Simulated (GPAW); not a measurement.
## MnAgCl3 (model structure): what the settings do to the optical spectrum

Settings are changed, step by step, from a base run on MnAgCl3 (model structure). The cell was made here by substitution or stacking, whether or not such a phase is known. It was built so: All F replaced by Cl and Zn replaced by Mn in the Pm-3m structure of ZnAgF3. The cell given below was relaxed beforehand with the unnamed code.

Main program and level: GPAW 26.7.0; DFT, PBE, plane-wave PAW (GPAW data sets), scalar-relativistic, RPA, optical limit.

### 1. The starting structure

It takes space group Pm-3m (No. 221, cubic). Conventional cell: a = 4.961 Å, b = 4.961 Å, c = 4.961 Å, α = 90.00°, β = 90.00°, γ = 90.00°. Nearest to Ag lie 12 Cl at 3.51 Å. Nearest to Mn lie 6 Cl at 2.48 Å. Nearest to Cl lie 2 Mn at 2.48 Å. All F replaced by Cl and Zn replaced by Mn in the Pm-3m structure of ZnAgF3. Farther neighbours and most contacts between anions are not listed.

### 2. Ground state

First the ground state: is it a metal or has it a gap?

This step: DFT, PBE, plane-wave PAW (GPAW data sets), scalar-relativistic, ground state (GPAW 26.7.0).

Contents of gs.py:

```python
from ase import Atoms
from ase.dft.bandgap import bandgap
from gpaw import GPAW, PW, FermiDirac

atoms = Atoms(['Ag', 'Mn', 'Cl', 'Cl', 'Cl'],
              cell=[[4.96061564, 0.00000000, 0.00000000],
                    [0.00000000, 4.96061564, 0.00000000],
                    [0.00000000, 0.00000000, 4.96061564]],
              scaled_positions=[[1.00000000, 0.00000000, 0.00000000],
                                [0.50000000, 0.50000000, 0.50000000],
                                [0.50000000, 1.00000000, 0.50000000],
                                [0.00000000, 0.50000000, 0.50000000],
                                [0.50000000, 0.50000000, 0.00000000]],
              pbc=[True, True, True])
atoms.set_initial_magnetic_moments([0.0, 4.0, 0.0, 0.0, 0.0])
atoms.calc = GPAW(mode=PW(400), xc='PBE', kpts={'size': (5, 5, 5), 'gamma': True},
                  occupations=FermiDirac(0.05), maxiter=150, txt='gs.txt')
print('energy (eV)', atoms.get_potential_energy())
print('Fermi level (eV)', atoms.calc.get_fermi_level())
print('valence electrons', atoms.calc.get_number_of_electrons())
print('gap (eV)', bandgap(atoms.calc, output=None)[0])
print('direct gap (eV)', bandgap(atoms.calc, direct=True, output=None)[0])
print('moments', atoms.get_magnetic_moments().round(3).tolist())
atoms.calc.write('gs.gpw')
```

Command:

```
$ OMP_NUM_THREADS=1 python gs.py
```

Numbers of over 12 decimals in the logs are rounded to 6 here.

The log of the run:

```text
__  _  _
 | _ |_)|_||  |
 |__||  | ||/\| - 26.7.0

Versions:
  Python: 3.12.14
  ASE:    3.29.0
  Numpy:  2.5.5
  Scipy:  1.18.1
  Libxc:  7.0.0

Input parameters:
  mode=PW(ecut=400.0),
  kpts=MonkhorstPack(size=(5, 5, 5), gamma=True),
  maxiter=150,
  occupations=Occupations(name='fermi-dirac', width=0.05, fixmagmom=False),
  xc=XC(name='PBE')

Diagonalizing LCAO Hamiltonian
Converting LCAO to pw mode
[...]
|         34 |        10.647 |     0.000 |        10.677 |     0.000 |
|        ... |               |           |               |           |
|         36 |        15.926 |     0.000 |        16.951 |     0.000 |

No gap
No difference between direct/indirect transitions

--- standard output ---
energy (eV) -20.633571
Fermi level (eV) 3.553598
valence electrons 53.0
gap (eV) 0.0
direct gap (eV) 0.0
moments [0.006, 4.327, 0.046, 0.046, 0.046]
[key lines of the parts left out:]
Converged in 10 steps
Free energy:     -20.637806
dipole moment: (-33.563368, -33.563368, -33.563368)  # |e|*Ang
```

Elapsed: 28 s, on 1 thread of Arm Neoverse V2, shared host; peak memory 0.19 GiB.

Numbers from this step:

```
energy       : -20.63 eV
Fermi energy : 3.554 eV
electrons    : 53
site moments : 0.006, 4.327, 0.046, 0.046, 0.046 μB
```

There are states at the Fermi level within the smearing, so the occupations stay smeared and the carriers get a Drude term.

### 3. Bands for the response

The response needs many more empty bands than the density does.

This step: DFT, PBE, plane-wave PAW (GPAW data sets), scalar-relativistic, bands at fixed density (GPAW 26.7.0).

Contents of nscf.py:

```python
from ase.dft.bandgap import bandgap
from gpaw import GPAW, FermiDirac

calc = GPAW('gs.gpw').fixed_density(kpts={'size': (8, 8, 8), 'gamma': True}, nbands=52, convergence={'bands': 46},
                                    occupations=FermiDirac(0.05), txt='nscf.txt')
print('gap (eV)', bandgap(calc, output=None)[0])
print('direct gap (eV)', bandgap(calc, direct=True, output=None)[0])
calc.write('full.gpw', mode='all')
```

Command:

```
$ OMP_NUM_THREADS=1 python nscf.py
```

The log of the run:

```text
Diagonalizing LCAO Hamiltonian
Converting LCAO to pw mode
convergence criteria:
- Maximum integral of absolute [eigenst]ate change: 4e-08 eV^2 / valence electron
maximum number of iterations: 150

SCF iterations
|iter     |      energy | eigst |  dens |  magmom |
|iter:   1||             | +2.39 |       |  +4.9685|
|iter:   2||             | +1.45 |       |  +4.9685|
|iter:   3||             | +0.72 |       |  +4.9685|
[...]
|iter:  13||             | -6.29 |       |  +4.9685|
|iter:  14||             | -6.93 |       |  +4.9685|
|iter:  15||             | -7.45c|       |  +4.9685|
SCF steps: 15
  __  _  _
 | _ |_)|_||  |
 |__||  | ||/\| - 26.7.0

Versions:
  Python: 3.12.14
  ASE:    3.29.0
  Numpy:  2.5.5
  Scipy:  1.18.1
  Libxc:  7.0.0

Input parameters:
  mode=PW(ecut=400.0),
  convergence={'bands': 46},
  gpts=array([24, 24, 24]),
  kpts=MonkhorstPack(size=(8, 8, 8), gamma=True),
  maxiter=150,
  nbands=52,
  occupations=Occupations(name='fermi-dirac', width=0.05, fixmagmom=False),
  parallel={},
  xc=XC(name='PBE')

--- standard output ---
gap (eV) 0.0
direct gap (eV) 0.0
```

Wall time 2.7 min (1 thread); peak memory 0.33 GiB.

### 4. Dielectric function, RPA

Local fields let the induced charge screen the field inside the cell, which as a rule lowers ε, most along directions where the density is uneven.

This step: DFT, PBE, plane-wave PAW (GPAW data sets), scalar-relativistic, RPA, optical limit (GPAW 26.7.0).

Contents of df.py:

```python
from gpaw.response.df import DielectricFunction

df = DielectricFunction('full.gpw', frequencies={'type': 'nonlinear', 'domega0': 0.03, 'omega2': 8},
                        ecut=30,
                        eta=0.1,
                        nbands=46,
                        rate=0.05,
                        txt='df.txt')
for direction in ['x']:
    df.get_dielectric_function(xc='RPA', direction=direction, filename=f'df_{direction}.csv')
```

Command:

```
$ OMP_NUM_THREADS=1 python df.py
```

The log of the run:

```text
Using integrator: PointIntegrator
NonLinearFrequencyDescriptor(from 0.000 to 96.040 eV, 537 points)
Nonperiodic BCs:  [False False False]
Using integrator: PointIntegrator
NonLinearFrequencyDescriptor(from 0.000 to 96.040 eV, 537 points)
Nonperiodic BCs:  [False False False]
Using integrator: PointIntegrator

Calculating chi0 body with:
    Ground state adapter containing:
    Number of spins: 2
    Number of kpoints: 512
    Number of irreducible kpoints: 35
    Number of completely occupied states: 24
    Number of partially occupied states: 30

[...]
Integral kind: spectral function wings

Calculating drude chi0 with:
    Number of frequency points:537
    Plasma frequency decay rate: 0.05 eV

    Ground state adapter containing:
    Number of spins: 2
    Number of kpoints: 512
    Number of irreducible kpoints: 35
    Number of completely occupied states: 24
    Number of partially occupied states: 30

Symmetries of q_c:
    Direct symmetries (Uq -> q): 48
    Indirect symmetries (TUq -> q): 0
In total 48 allowed symmetries.

35 groups of equivalent kpoints. 93.1640625% reduction.

Integral kind: intraband
Plasma frequency:
[[1.76+0.j 0.  +0.j 0.  +0.j]
 [0.  +0.j 1.76+0.j 0.  +0.j]
 [0.  +0.j 0.  +0.j 1.76+0.j]]
```

Wall time 28 s (1 thread); peak memory 0.34 GiB.

Read-outs, printed or worked out from the files:

```
centre of weight of the strongest loss peak in the window : 0.9336 eV
```

The Im ε, E ∥ x has structure finer than the step of the table below, so its rows give means over 0.25 eV, whole bins alone (the curve runs from 0.305 to 10.9 eV). Peaks (eV: height): 4.245: 3.19, 4.700: 3.11, 5.367: 3.50, 6.875: 3.25, 10.519: 2.26.

Sum at mesh points, not converged in k. Im ε, E ∥ x against photon energy; means over each step:

photon energy (eV), Im ε, E ∥ x and a bar:
```
     0.50        3.6 ##############################
     0.75        1.0 #######
     1.00        0.5 ###
     1.25        0.3 #
     1.50        0.2 
     1.75        0.2 
     2.00        0.3 #
     2.25        0.3 #
     2.50        0.5 ###
     2.75        0.8 ######
     3.00        1.3 ##########
     3.25        1.9 ###############
     3.50        1.8 ##############
     3.75        2.0 ################
     4.00        2.7 #####################
     4.25        3.1 #########################
     4.50        2.8 ######################
     4.75        2.9 ########################
     5.00        2.7 ######################
     5.25        3.0 #########################
     5.50        3.0 #########################
     5.75        2.1 #################
     6.00        1.9 ###############
     6.25        2.2 ##################
     6.50        2.8 #######################
     6.75        2.8 #######################
     7.00        3.1 ##########################
     7.25        3.1 #########################
     7.50        2.8 #######################
     7.75        2.7 ######################
     8.00        2.5 ####################
     8.25        2.6 #####################
     8.50        2.7 ######################
     8.75        2.4 ####################
     9.00        2.0 ################
     9.25        1.8 ##############
     9.50        1.8 ##############
     9.75        1.9 ###############
    10.00        2.0 ################
    10.25        2.0 ################
    10.50        2.2 #################
    10.75        1.9 ###############
```

### 5. Carrier damping, 0.4 eV

The carriers' scattering rate is a typed number in the Drude term.

Edit df.py of step 4 so:

```diff
@@ -6,3 +6,3 @@
                         nbands=46,
-                        rate=0.05,
+                        rate=0.4,
                         txt='df.txt')
```

Command:

```
$ OMP_NUM_THREADS=1 python df.py
```

The log of the run:

```text
Using integrator: PointIntegrator
NonLinearFrequencyDescriptor(from 0.000 to 96.040 eV, 537 points)
Nonperiodic BCs:  [False False False]
Using integrator: PointIntegrator
NonLinearFrequencyDescriptor(from 0.000 to 96.040 eV, 537 points)
Nonperiodic BCs:  [False False False]
Using integrator: PointIntegrator

Calculating chi0 body with:
    Ground state adapter containing:
    Number of spins: 2
    Number of kpoints: 512
    Number of irreducible kpoints: 35
    Number of completely occupied states: 24
    Number of partially occupied states: 30

[...]
Integral kind: spectral function wings

Calculating drude chi0 with:
    Number of frequency points:537
    Plasma frequency decay rate: 0.4 eV

    Ground state adapter containing:
    Number of spins: 2
    Number of kpoints: 512
    Number of irreducible kpoints: 35
    Number of completely occupied states: 24
    Number of partially occupied states: 30

Symmetries of q_c:
    Direct symmetries (Uq -> q): 48
    Indirect symmetries (TUq -> q): 0
In total 48 allowed symmetries.

35 groups of equivalent kpoints. 93.1640625% reduction.

Integral kind: intraband
Plasma frequency:
[[1.76+0.j 0.  +0.j 0.  +0.j]
 [0.  +0.j 1.76+0.j 0.  +0.j]
 [0.  +0.j 0.  +0.j 1.76+0.j]]
```

The job ended after 28 s (1 thread; peak memory 0.34 GiB).

The runs together. Im ε against photon energy; read off at these points:

| photon energy (eV) | base run | carrier damping, 0.4 eV |
| --- | --- | --- |
| 0.500 | 3.12 | - |
| 0.750 | 0.929 | - |
| 1.000 | 0.523 | - |
| 1.250 | 0.290 | 1.18 |
| 1.500 | 0.178 | 0.726 |
| 1.750 | 0.181 | 0.541 |
| 2.000 | 0.270 | 0.518 |
| 2.250 | 0.312 | 0.489 |
| 2.500 | 0.504 | 0.635 |
| 2.750 | 0.855 | 0.954 |
| 3.000 | 1.25 | 1.33 |
| 3.250 | 2.01 | 2.07 |
| 3.500 | 1.82 | 1.87 |
| 3.750 | 1.99 | 2.03 |
| 4.000 | 2.68 | 2.71 |
| 4.250 | 3.19 | 3.21 |
| 4.500 | 2.69 | 2.71 |
| 4.700 | 3.11 | 3.13 |
| 4.750 | 3.06 | 3.08 |
| 5.000 | 2.78 | 2.80 |
| 5.250 | 2.99 | 3.01 |
| 5.367 | 3.50 | 3.51 |
| 5.500 | 3.06 | 3.07 |
| 5.750 | 2.11 | 2.12 |
| 6.000 | 1.88 | 1.89 |
| 6.250 | 2.17 | 2.18 |
| 6.500 | 2.96 | 2.96 |
| 6.750 | 2.76 | 2.76 |
| 6.875 | 3.25 | 3.26 |
| 7.000 | 3.10 | 3.11 |
| 7.250 | 3.09 | 3.10 |
| 7.500 | 2.83 | 2.83 |
| 7.750 | 2.64 | 2.65 |
| 8.000 | 2.47 | 2.48 |
| 8.250 | 2.54 | 2.54 |
| 8.500 | 2.76 | 2.77 |
| 8.750 | 2.47 | 2.47 |
| 9.000 | 1.97 | 1.97 |
| 9.250 | 1.80 | 1.81 |
| 9.500 | 1.84 | 1.84 |
| 9.750 | 1.92 | 1.92 |
| 10.000 | 2.00 | 2.00 |
| 10.250 | 2.02 | 2.02 |
| 10.500 | 2.24 | 2.25 |
| 10.750 | 1.88 | 1.88 |

### 6. Another setting tried

In this try the input is made faulty on purpose, to show what that does.

Contents of df.py:

```python
from gpaw.response.df import DielectricFunction

df = DielectricFunction('full.gpw', frequencies={'type': 'nonlinear', 'domega0': 0.03, 'omega2': 8},
                        ecut=1,
                        eta=0.1,
                        nbands=46,
                        rate=0.05,
                        txt='df.txt')
for direction in ['x']:
    df.get_dielectric_function(xc='RPA', direction=direction, filename=f'df_{direction}.csv')
```

Command:

```
$ OMP_NUM_THREADS=1 python df.py
```

The log of the run:

```text
Using integrator: PointIntegrator
NonLinearFrequencyDescriptor(from 0.000 to 96.040 eV, 537 points)
Nonperiodic BCs:  [False False False]
Using integrator: PointIntegrator
NonLinearFrequencyDescriptor(from 0.000 to 96.040 eV, 537 points)
Nonperiodic BCs:  [False False False]
Using integrator: PointIntegrator

Calculating chi0 body with:
    Ground state adapter containing:
    Number of spins: 2
    Number of kpoints: 512
    Number of irreducible kpoints: 35
    Number of completely occupied states: 24
    Number of partially occupied states: 30

    Linear response parametrization:
    q_c: [0.0, 0.0, 0.0]
    Number of frequency points: 537
    Planewave cutoff: 1.0
    Number of bands: 46
    Number of planewaves: 1
    Broadening (eta): 0.1

Integrating chi0 body.

Symmetries of q_c:
    Direct symmetries (Uq -> q): 48
    Indirect symmetries (TUq -> q): 0
In total 48 allowed symmetries.

35 groups of equivalent kpoints. 93.1640625% reduction.

Integral kind: spectral function

Calculating chi0 optical extensions with:
    Ground state adapter containing:
    Number of spins: 2
    Number of kpoints: 512
    Number of irreducible kpoints: 35
    Number of completely occupied states: 24
    Number of partially occupied states: 30

    Linear response parametrization:
    Number of frequency points: 537
    Planewave cutoff: 1.0
    Number of bands: 46
    Number of planewaves: 1
    Broadening (eta): 0.1
Integrating chi0 head and wings.

Symmetries of q_c:
    Direct symmetries (Uq -> q): 48
    Indirect symmetries (TUq -> q): 0
In total 48 allowed symmetries.

35 groups of equivalent kpoints. 93.1640625% reduction.

Integral kind: spectral function wings

Calculating drude chi0 with:
    Number of frequency points:537
    Plasma frequency decay rate: 0.05 eV

    Ground state adapter containing:
    Number of spins: 2
    Number of kpoints: 512
    Number of irreducible kpoints: 35
    Number of completely occupied states: 24
    Number of partially occupied states: 30

Symmetries of q_c:
    Direct symmetries (Uq -> q): 48
    Indirect symmetries (TUq -> q): 0
In total 48 allowed symmetries.

35 groups of equivalent kpoints. 93.1640625% reduction.

Integral kind: intraband
Plasma frequency:
[[1.76+0.j 0.  +0.j 0.  +0.j]
 [0.  +0.j 1.76+0.j 0.  +0.j]
 [0.  +0.j 0.  +0.j 1.76+0.j]]
```

Run time: 31 s. Hardware: 1 thread; peak memory 0.32 GiB.

The run finished. A setting was moved off its sound value on purpose, so it serves as a test and not as the result.

The fault put into the input: a local-field cutoff so low that hardly any G vector is left.

The cure is to go back to the base run's input.

The Im ε has structure finer than the step of the table below, so its rows give means over 0.25 eV, whole bins alone (the curve runs from 0.305 to 10.9 eV). Peaks (eV: height): sound run 4.245: 3.19, 4.700: 3.11, 5.367: 3.50, 6.875: 3.25, 10.519: 2.26; this run 4.200: 3.71, 5.367: 3.87, 6.875: 3.64, 8.454: 3.74, 10.448: 3.36.

The runs together. Table of Im ε by photon energy; means over each step:

| photon energy (eV) | sound run | this run |
| --- | --- | --- |
| 0.50 | 3.65 | 3.65 |
| 0.75 | 0.996 | 0.997 |
| 1.00 | 0.530 | 0.534 |
| 1.25 | 0.292 | 0.297 |
| 1.50 | 0.182 | 0.187 |
| 1.75 | 0.184 | 0.189 |
| 2.00 | 0.267 | 0.271 |
| 2.25 | 0.323 | 0.346 |
| 2.50 | 0.503 | 0.549 |
| 2.75 | 0.848 | 0.919 |
| 3.00 | 1.30 | 1.41 |
| 3.25 | 1.94 | 2.07 |
| 3.50 | 1.81 | 1.96 |
| 3.75 | 1.99 | 2.30 |
| 4.00 | 2.66 | 3.15 |
| 4.25 | 3.10 | 3.56 |
| 4.50 | 2.76 | 3.04 |
| 4.75 | 2.92 | 3.14 |
| 5.00 | 2.72 | 3.00 |
| 5.25 | 3.04 | 3.39 |
| 5.50 | 3.03 | 3.24 |
| 5.75 | 2.12 | 2.27 |
| 6.00 | 1.88 | 2.08 |
| 6.25 | 2.22 | 2.54 |
| 6.50 | 2.84 | 3.13 |
| 6.75 | 2.84 | 3.17 |
| 7.00 | 3.14 | 3.50 |
| 7.25 | 3.07 | 3.46 |
| 7.50 | 2.84 | 3.28 |
| 7.75 | 2.67 | 3.23 |
| 8.00 | 2.50 | 3.20 |
| 8.25 | 2.56 | 3.37 |
| 8.50 | 2.71 | 3.59 |
| 8.75 | 2.45 | 3.12 |
| 9.00 | 2.00 | 2.48 |
| 9.25 | 1.81 | 2.33 |
| 9.50 | 1.84 | 2.42 |
| 9.75 | 1.93 | 2.49 |
| 10.00 | 2.01 | 2.67 |
| 10.25 | 2.03 | 2.94 |
| 10.50 | 2.18 | 3.22 |
| 10.75 | 1.90 | 2.71 |

[end of part 1 of 2]

[Machine, clock and banner lines and Python warnings are left out of the logs.]

[Logs are printed without paths, hosts, clocks, repeated set-up lines and the standing remarks that a program may print on its own settings, such as how far it seeks lower states.]

[Hosts, paths, dates, database ids (printed as entryN), source tags and the programs' standing remarks are cut or masked in the printed files.]
